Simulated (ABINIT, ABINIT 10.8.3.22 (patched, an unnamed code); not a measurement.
# How the form of the self-energy moves the gap of BeSe (F-43m)

Wanted: the gap of BeSe (F-43m) under several approximations, with cost.

Method: PBE and many-body steps on it, plane waves, in ABINIT 10.8.3.22 (patched build).

The database entry behind the starting cell differs from later determinations by our own check (about 1.3 % short), so it need not match the best structure at ambient conditions.

## Step 1: Set-up

The structure is cubic, space group F-43m (No. 216). The conventional cell has a = 5.070 Å, b = 5.070 Å, c = 5.070 Å, α = 90.00°, β = 90.00°, γ = 90.00°. Nearest to Be lie 4 Se at 2.20 Å. Nearest to Se lie 4 Be at 2.20 Å. Farther neighbours and most contacts between anions are not listed.

As a file:

```cif
data_structure
_symmetry_space_group_name_H-M 'F-43m'
_symmetry_Int_Tables_number 216
_cell_length_a 5.0700
_cell_length_b 5.0700
_cell_length_c 5.0700
_cell_angle_alpha 90.000
_cell_angle_beta 90.000
_cell_angle_gamma 90.000
_cell_volume 130.32
loop_
_atom_site_label
_atom_site_type_symbol
_atom_site_symmetry_multiplicity
_atom_site_Wyckoff_symbol
_atom_site_fract_x
_atom_site_fract_y
_atom_site_fract_z
_atom_site_occupancy
Be1 Be 4 a 0.00000 0.00000 0.00000 1
Se1 Se 4 d 0.25000 0.25000 0.75000 1
```

The cell and positions come from the Crystallography Open Database and are kept as given unless a step says otherwise.

## Step 2: Empty states on the mesh, 4×4×4 mesh, 91 bands

This step: ABINIT 10.8.3.22 (patched build); DFT, PBE, plane waves, norm-conserving pseudopotentials.

The sums over transitions need many empty states on a uniform mesh; this step solves for them.

File run.abi:

```
acell 3*1.0 Angstrom
rprim 
  0.000000000000 2.535000000000 2.535000000000
  2.535000000000 -0.000000000000 2.535000000000
  2.535000000000 2.535000000000 -0.000000000000
ntypat 2
znucl 4 34
natom 2
typat 1 2
xred 
  0.000000000000 0.000000000000 0.000000000000
  0.250000000000 0.250000000000 0.250000000000
pp_dirpath "pseudos"
pseudos "Be.upf, Se.upf"
ecut 39
ngkpt 4 4 4
nshiftk 1
shiftk 0 0 0
kptopt 1
chksymbreak 0
iscf -2
irdden 1
istwfk *1
nband 91
nbdbuf 8
tolwfr 1e-09
nstep 60
prtvol 0
indata_prefix "in"
outdata_prefix "out"
tmpdata_prefix "tmp"
```

On the command line:

```bash
abinit run.abi > log
```

Numbers of over 12 decimals in the logs are rounded to 6 here.

What it wrote:

```text
.Version 10.8.3.22 of ABINIT. v10.8.2 released Aug 2026.

 Symmetries : space group F-4 3 m (#216); Bravais cF (face-center cubic)
[... echo of the input left out ...]
== DATASET  1 ==================================================================
-   mpi_nproc: 1, omp_nthreads: -1 (-1 if OMP is not activated)

--- !DatasetInfo
iteration_state: {dtset: 1, }
dimensions: {natom: 2, nkpt: 8, mband: 91, nsppol: 1, nspinor: 1, nspden: 1, mpw: 2637, }
cutoff_energies: {ecut:  39.0, pawecutdg:  -1.0, }
[...]
3.40778    3.40778    3.43619    3.43619    3.43619    3.61448    3.61448    3.61765
   3.61765    3.61765    3.70967    3.70967    3.70967    3.82216    3.82365    3.82843
   3.82917    3.83013    3.84854
 prteigrs : prtvol=0 or 1, do not print more k-points.

== END DATASET(S) ==============================================================
================================================================================

 -outvars: echo values of variables after computation  --------
            nband          91
             nkpt           8
          spgroup         216
 [... the other variables as echoed above ...]

 Calculation completed.
```

Run time: 43 s. Hardware: 1 MPI rank of Intel Xeon Platinum 8375C at 2.90GHz (Ice Lake), shared host; peak memory 0.09 GiB.

Numbers from this step:

* gap: 2.536 eV
* k of the valence top: 0, 0, 0
* k of the conduction bottom: 0.5, 0.5, 0
* least direct gap: 4.698 eV
* k points computed: 8
* lowest point of the top converged band, above the valence top: 89.3829 eV

On this mesh the gap is 2.536 eV.

The density comes from a self-consistent run that is not shown.

## Step 3: Screening, 4×4×4 mesh, 40 bands, screening to 114.3 eV

The RPA dielectric matrix is built and inverted for each q.

This step: RPA screening on PBE, plane waves, norm-conserving pseudopotentials.

Edit run.abi of step 2 so:

```diff
@@ -20,10 +20,11 @@
 chksymbreak 0
-iscf -2
-irdden 1
 istwfk *1
-nband 91
-nbdbuf 8
-tolwfr 1e-09
-nstep 60
-prtvol 0
+occopt 1
+irdwfk 1
+optdriver 3
+nband 40
+ecuteps 4.2
+inclvkb 2
+awtr 1
+symchi 1
 indata_prefix "in"
```

On the command line:

```bash
abinit run.abi > log
```

What it wrote:

```text
.Version 10.8.3.22 of ABINIT. v10.8.2 released Aug 2026.

 Symmetries : space group F-4 3 m (#216); Bravais cF (face-center cubic)
[... echo of the input left out ...]
== DATASET  1 ==================================================================
-   mpi_nproc: 1, omp_nthreads: -1 (-1 if OMP is not activated)

--- !DatasetInfo
iteration_state: {dtset: 1, }
dimensions: {natom: 2, nkpt: 8, mband: 40, nsppol: 1, nspinor: 1, nspden: 1, mpw: 2637, }
cutoff_energies: {ecut:  39.0, pawecutdg:  -1.0, }
electrons: {nelect:   2.00000000E+01, charge:   0.00000000E+00, occopt:   1.00000000E+00, tsmear:   1.00000000E-02, }

 SCREENING: Calculation of the susceptibility and dielectric matrices

 Based on a program developped by R.W. Godby, V. Olevano, G. Onida, and L. Reining.
 Incorporated in ABINIT by V. Olevano, G.-M. Rignanese, and M. Torrent.
.Using double precision arithmetic ; gwpc =  8

[... cell and pseudopotentials left out ...]
--------------------------------------------------------------------------------

 ==== K-mesh for the wavefunctions ====
 Number of points in the irreducible wedge :     8
[... list of points left out ...]
 Together with 24 symmetry operations and time-reversal symmetry
 yields    64 points in the full Brillouin Zone.

 ==== Q-mesh for the screening function ====
 Number of points in the irreducible wedge :     8
[... list of points left out ...]
 Together with 24 symmetry operations and time-reversal symmetry
 yields    64 points in the full Brillouin Zone.

 setmesh: FFT mesh size selected  =    25x   25x   25
          total number of points  =        15625

 vcoul_init : cutoff-mode = AUXILIARY_FUNCTION
 q-points for optical limit:   1
     1)      0.000010    0.000020    0.000030

- screening: taking advantage of time-reversal symmetry
- Maximum band index for partially occupied states nbvw = 10
- Remaining bands to be divided among processors   nbcw = 30
- Number of bands treated by each node ~30

 Number of electrons calculated from density =   20.0000; Expected =   20.0000
 average of density, n =  0.090964
 r_s =    1.3794
 omega_plasma =   29.0931 [eV]

 calculating chi0 at frequencies [eV] :
  1    0.000000E+00    0.000000E+00
  2    0.000000E+00    2.909312E+01

--------------------------------------------------------------------------------
  q-point number  1        q = ( 0.000000, 0.000000, 0.000000) [r.l.u.]
--------------------------------------------------------------------------------
[... chi0 elements left out ...]
 For q-point:  0.000010 0.000020 0.000030
  dielectric constant =   6.8958
  dielectric constant without local fields =   7.8753

  Average fulfillment of the sum rule on Im[epsilon] for q-point    1 :     40.19  [%]
[... wings left out ...]
  q-point number  2        q = ( 0.250000, 0.000000, 0.000000) [r.l.u.]
--------------------------------------------------------------------------------
[... chi0 elements left out ...]
  Average fulfillment of the sum rule on Im[epsilon] for q-point    2 :     51.61  [%]

 [... 6 further q-points ...]
```

Run time: 12 s. Hardware: 1 MPI rank; peak memory 0.16 GiB.

Numbers from this step:

```yaml
eps_infinity_with_local_fields_on_this_mesh_along_the_program_s_q_direction: 6.896
the_same_without_local_fields: 7.875
plasma_frequency: 29.09 eV
plane_waves_in_the_screening_matrix: 89
```

Local fields lower ε∞ by 12 %. On a Γ-centred mesh this coarse the value itself is usually too large, while a short band sum pulls it down.

## Step 4: G0W0, Godby-Needs plasmon pole

The self-energy is evaluated for the states that the input lists, and the levels follow from it, in one-shot runs by the linearised quasiparticle equation.

This step: G0W0 on PBE, plane waves, norm-conserving pseudopotentials.

Edit run.abi of step 3 so:

```diff
@@ -23,8 +23,17 @@
 irdwfk 1
-optdriver 3
+optdriver 4
 nband 40
+gwcalctyp 0
+ecutsigx 39
+symsigma 1
+nkptgw 2
+kptgw 
+  0.0000000000 0.0000000000 0.0000000000
+  0.5000000000 0.5000000000 0.0000000000
+bdgw 
+  8 14
+  9 12
 ecuteps 4.2
-inclvkb 2
-awtr 1
-symchi 1
+irdscr 1
+ppmodel 1
 indata_prefix "in"
```

On the command line:

```bash
abinit run.abi > log
```

What it wrote:

```text
.Version 10.8.3.22 of ABINIT. v10.8.2 released Aug 2026.

 Symmetries : space group F-4 3 m (#216); Bravais cF (face-center cubic)
[... echo of the input left out ...]
== DATASET  1 ==================================================================
-   mpi_nproc: 1, omp_nthreads: -1 (-1 if OMP is not activated)

--- !DatasetInfo
iteration_state: {dtset: 1, }
dimensions: {natom: 2, nkpt: 8, mband: 40, nsppol: 1, nspinor: 1, nspden: 1, mpw: 2637, }
cutoff_energies: {ecut:  39.0, pawecutdg:  -1.0, }
electrons: {nelect:   2.00000000E+01, charge:   0.00000000E+00, occopt:   1.00000000E+00, tsmear:   1.00000000E-02, }

 SIGMA: Calculation of the GW corrections

 Based on a program developped by R.W. Godby, V. Olevano, G. Onida, and L. Reining.
 Incorporated in ABINIT by V. Olevano, G.-M. Rignanese, and M. Torrent.
.Using double precision arithmetic ; gwpc =  8

[... cell and pseudopotentials left out ...]
--------------------------------------------------------------------------------

 ==== K-mesh for the wavefunctions ====
 Number of points in the irreducible wedge :     8
[... list of points left out ...]
 Together with 24 symmetry operations and time-reversal symmetry
 yields    64 points in the full Brillouin Zone.

 ==== Q-mesh for screening function ====
 Number of points in the irreducible wedge :     8
[... list of points left out ...]
 Together with 24 symmetry operations and time-reversal symmetry
 yields    64 points in the full Brillouin Zone.

 vcoul_init : cutoff-mode = AUXILIARY_FUNCTION
 q-points for optical limit:   1
     1)      0.000010    0.000020    0.000030
 setmesh: FFT mesh size selected  =    40x   40x   40
          total number of points  =        64000

 Number of electrons calculated from density =   20.0000; Expected =   20.0000
 average of density, n =  0.090964
 r_s =    1.3794
 omega_plasma =   29.0931 [eV]

 === KS Band Gaps ===
  >>>> For spin  1
   Minimum direct gap =   4.6980 [eV], located at k-point      :   0.0000  0.0000  0.0000
   Fundamental gap    =   2.5364 [eV], Top of valence bands at :   0.0000  0.0000  0.0000
                                       Bottom of conduction at :   0.5000  0.5000  0.0000
 SIGMA fundamental parameters:
 PLASMON POLE MODEL  1
 number of plane-waves for SigmaX                 2637
 number of plane-waves for SigmaC and W             89
 number of plane-waves for wavefunctions          2637
 number of bands                                    40
 number of independent spin polarizations            1
 number of spinorial components                      1
 number of k-points in IBZ                           8
 number of q-points in IBZ                           8
 number of symmetry operations                      24
 number of k-points in BZ                           64
 number of q-points in BZ                           64
 number of frequencies for dSigma/dE                 9
 frequency step for dSigma/dE [eV]                0.25
 number of omega for Sigma on real axis              0
 max omega for Sigma on real axis  [eV]           0.00
 zcut for avoiding poles [eV]                     0.10

 EPSILON^-1 parameters (SCR file):
 dimension of the eps^-1 matrix on file             89
 dimension of the eps^-1 matrix used                89
 number of plane-waves for wavefunctions          2637
 number of bands                                    40
 number of q-points in IBZ                           8
 number of frequencies                               2
 number of real frequencies                          1
 number of imag frequencies                          1

 matrix elements of self-energy operator (all in [eV])

 Perturbative Calculation

--- !SelfEnergy_ee
iteration_state: {dtset: 1, }
kpoint     : [   0.000,    0.000,    0.000, ]
spin       : 1
KS_gap     :    4.698
QP_gap     :    6.422
Delta_QP_KS:    1.724
data: !SigmaeeData |
     Band     E0 <VxcDFT>   SigX SigC(E0)      Z dSigC/dE  Sig(E)    E-E0       E
        8   4.095 -14.348 -18.023   2.201   0.813  -0.230 -15.546  -1.199   2.896
        9   4.095 -14.348 -18.023   2.201   0.813  -0.230 -15.546  -1.199   2.896
       10   4.095 -14.348 -18.023   2.201   0.813  -0.230 -15.546  -1.199   2.896
       11   8.793 -12.390  -7.761  -3.988   0.820  -0.219 -11.864   0.526   9.318
       12   9.119 -10.924  -5.780  -3.957   0.817  -0.224  -9.954   0.969  10.088
       13   9.119 -10.924  -5.780  -3.957   0.817  -0.224  -9.954   0.969  10.088
       14   9.119 -10.924  -5.780  -3.957   0.817  -0.224  -9.954   0.969  10.088

--- !SelfEnergy_ee
iteration_state: {dtset: 1, }
kpoint     : [   0.500,    0.500,    0.000, ]
spin       : 1
KS_gap     :    5.347
QP_gap     :    7.062
Delta_QP_KS:    1.715
data: !SigmaeeData |
     Band     E0 <VxcDFT>   SigX SigC(E0)      Z dSigC/dE  Sig(E)    E-E0       E
        9   1.285 -12.815 -17.053   2.689   0.799  -0.251 -14.053  -1.238   0.047
       10   1.285 -12.815 -17.053   2.689   0.799  -0.251 -14.053  -1.238   0.047
       11   6.631  -9.438  -5.262  -3.601   0.829  -0.206  -8.961   0.477   7.108
       12   8.295 -10.266  -5.601  -3.736   0.824  -0.213  -9.500   0.766   9.061

== END DATASET(S) ==============================================================
================================================================================

 -outvars: echo values of variables after computation  --------
           etotal      0.0000000000E+00
            nband          40
             nkpt           8
          spgroup         216
 [... the other variables as echoed above ...]

 Calculation completed.
```

Elapsed: 4.7 s, on 1 MPI rank; peak memory 0.19 GiB.

Numbers from this step:

```
G0W0 gap on the points computed              : 4.212 eV
starting gap on the mesh                     : 2.536 eV
k of the valence top                         : 0, 0, 0
k of the conduction bottom                   : 0.5, 0.5, 0
Z at the valence top                         : 0.813
Z at the conduction bottom                   : 0.829
least direct G0W0 gap on the computed points : 6.422 eV
```

The gap on the mesh goes from 2.54 eV to 4.21 eV, a correction of +1.68 eV.

## Step 5: G0W0, Hybertsen-Louie plasmon pole

Edit run.abi of step 4 so:

```diff
@@ -37,3 +37,3 @@
 irdscr 1
-ppmodel 1
+ppmodel 2
 indata_prefix "in"
```

On the command line:

```bash
abinit run.abi > log
```

What it wrote:

```text
.Version 10.8.3.22 of ABINIT. v10.8.2 released Aug 2026.

 Symmetries : space group F-4 3 m (#216); Bravais cF (face-center cubic)
[... echo of the input left out ...]
== DATASET  1 ==================================================================
-   mpi_nproc: 1, omp_nthreads: -1 (-1 if OMP is not activated)

--- !DatasetInfo
iteration_state: {dtset: 1, }
dimensions: {natom: 2, nkpt: 8, mband: 40, nsppol: 1, nspinor: 1, nspden: 1, mpw: 2637, }
cutoff_energies: {ecut:  39.0, pawecutdg:  -1.0, }
electrons: {nelect:   2.00000000E+01, charge:   0.00000000E+00, occopt:   1.00000000E+00, tsmear:   1.00000000E-02, }

 SIGMA: Calculation of the GW corrections

 Based on a program developped by R.W. Godby, V. Olevano, G. Onida, and L. Reining.
 Incorporated in ABINIT by V. Olevano, G.-M. Rignanese, and M. Torrent.
.Using double precision arithmetic ; gwpc =  8

[... cell and pseudopotentials left out ...]
--------------------------------------------------------------------------------

 ==== K-mesh for the wavefunctions ====
 Number of points in the irreducible wedge :     8
[... list of points left out ...]
 Together with 24 symmetry operations and time-reversal symmetry
 yields    64 points in the full Brillouin Zone.

 ==== Q-mesh for screening function ====
 Number of points in the irreducible wedge :     8
[... list of points left out ...]
 Together with 24 symmetry operations and time-reversal symmetry
 yields    64 points in the full Brillouin Zone.

 vcoul_init : cutoff-mode = AUXILIARY_FUNCTION
 q-points for optical limit:   1
     1)      0.000010    0.000020    0.000030
 setmesh: FFT mesh size selected  =    40x   40x   40
          total number of points  =        64000

 Number of electrons calculated from density =   20.0000; Expected =   20.0000
[...]
number of omega for Sigma on real axis              0
 max omega for Sigma on real axis  [eV]           0.00
 zcut for avoiding poles [eV]                     0.10

 EPSILON^-1 parameters (SCR file):
 dimension of the eps^-1 matrix on file             89
 dimension of the eps^-1 matrix used                89
 number of plane-waves for wavefunctions          2637
 number of bands                                    40
 number of q-points in IBZ                           8
 number of frequencies                               2
 number of real frequencies                          1
 number of imag frequencies                          1

 matrix elements of self-energy operator (all in [eV])

 Perturbative Calculation

--- !SelfEnergy_ee
iteration_state: {dtset: 1, }
kpoint     : [   0.000,    0.000,    0.000, ]
spin       : 1
KS_gap     :    4.698
QP_gap     :    6.405
Delta_QP_KS:    1.707
data: !SigmaeeData |
     Band     E0 <VxcDFT>   SigX SigC(E0)      Z dSigC/dE  Sig(E)    E-E0       E
        8   4.095 -14.348 -18.023   2.032   0.869  -0.151 -15.775  -1.427   2.667
        9   4.095 -14.348 -18.023   2.032   0.869  -0.151 -15.775  -1.427   2.667
       10   4.095 -14.348 -18.023   2.032   0.869  -0.151 -15.775  -1.427   2.667
[...]
--- !SelfEnergy_ee
iteration_state: {dtset: 1, }
kpoint     : [   0.500,    0.500,    0.000, ]
spin       : 1
KS_gap     :    5.347
QP_gap     :    7.165
Delta_QP_KS:    1.819
data: !SigmaeeData |
     Band     E0 <VxcDFT>   SigX SigC(E0)      Z dSigC/dE  Sig(E)    E-E0       E
[...]
11   6.631  -9.438  -5.262  -3.934   0.877  -0.140  -9.226   0.213   6.844
       12   8.295 -10.266  -5.601  -4.038   0.874  -0.144  -9.718   0.549   8.843

== END DATASET(S) ==============================================================
================================================================================

 -outvars: echo values of variables after computation  --------
           etotal      0.0000000000E+00
            nband          40
             nkpt           8
          spgroup         216
 [... the other variables as echoed above ...]

 Calculation completed.
```

The job ended after 5 s (1 MPI rank; peak memory 0.19 GiB).

This step gave:

* G0W0 gap on the points computed: 4.177 eV
* starting gap on the mesh: 2.536 eV
* k of the valence top: 0, 0, 0
* k of the conduction bottom: 0.5, 0.5, 0
* Z at the valence top: 0.869
* Z at the conduction bottom: 0.877
* least direct G0W0 gap on the computed points: 6.405 eV

Against G0W0 in ABINIT (4×4×4 mesh, 40 bands, screening to 114.3 eV, Godby-Needs plasmon pole), the gap moves by −0.035 eV.

## Step 6: G0W0, von der Linden-Horsch plasmon pole

Edit run.abi of step 5 so:

```diff
@@ -37,3 +37,3 @@
 irdscr 1
-ppmodel 2
+ppmodel 3
 indata_prefix "in"
```

On the command line:

```bash
abinit run.abi > log
```

What it wrote:

```text
.Version 10.8.3.22 of ABINIT. v10.8.2 released Aug 2026.

 Symmetries : space group F-4 3 m (#216); Bravais cF (face-center cubic)
[... echo of the input left out ...]
== DATASET  1 ==================================================================
-   mpi_nproc: 1, omp_nthreads: -1 (-1 if OMP is not activated)

--- !DatasetInfo
iteration_state: {dtset: 1, }
dimensions: {natom: 2, nkpt: 8, mband: 40, nsppol: 1, nspinor: 1, nspden: 1, mpw: 2637, }
cutoff_energies: {ecut:  39.0, pawecutdg:  -1.0, }
[...]
Band     E0 <VxcDFT>   SigX SigC(E0)      Z dSigC/dE  Sig(E)    E-E0       E
[...]
11   6.631  -9.438  -5.262  -4.029   0.888  -0.126  -9.307   0.131   6.763
       12   8.295 -10.266  -5.601  -4.110   0.885  -0.130  -9.774   0.492   8.786

== END DATASET(S) ==============================================================
================================================================================

 -outvars: echo values of variables after computation  --------
           etotal      0.0000000000E+00
            nband          40
             nkpt           8
          spgroup         216
 [... the other variables as echoed above ...]

 Calculation completed.
```

It took 4 s on 1 MPI rank; peak memory 0.18 GiB.

This step gave:

```yaml
g0w0_gap_on_the_points_computed: 4.194 eV
starting_gap_on_the_mesh: 2.536 eV
k_of_the_valence_top: 0, 0, 0
k_of_the_conduction_bottom: 0.5, 0.5, 0
least_direct_g0w0_gap_on_the_computed_points: 6.534 eV
```

Against G0W0 in ABINIT (4×4×4 mesh, 40 bands, screening to 114.3 eV, Godby-Needs plasmon pole), the gap moves by −0.018 eV.

(Continued in part 2 of 2.)

[Paths, hosts, dates, memory and timing lines, banners, echoed tables and standing remarks are left out of the program output.]

[Logs are printed without paths, hosts, clocks, repeated set-up lines and the standing remarks that a program may print on its own settings, such as how far it seeks lower states.]

[Runs of the session that timed out or met a known fault of the program may be left out.]

[Hosts, paths, dates, database ids (printed as entryN), source tags and the programs' standing remarks are cut or masked in the printed files.]

[G0W0 gaps are taken among the corrected bands and points alone; a level outside them can change the order at an edge.]

[Where the unnamed code stands beside ABINIT at settings called matched, ABINIT's density can come from a denser mesh and the files from another edition; pairs whose starting gaps differed by over 0.03 eV were left out, so agreement reads better than it is.]
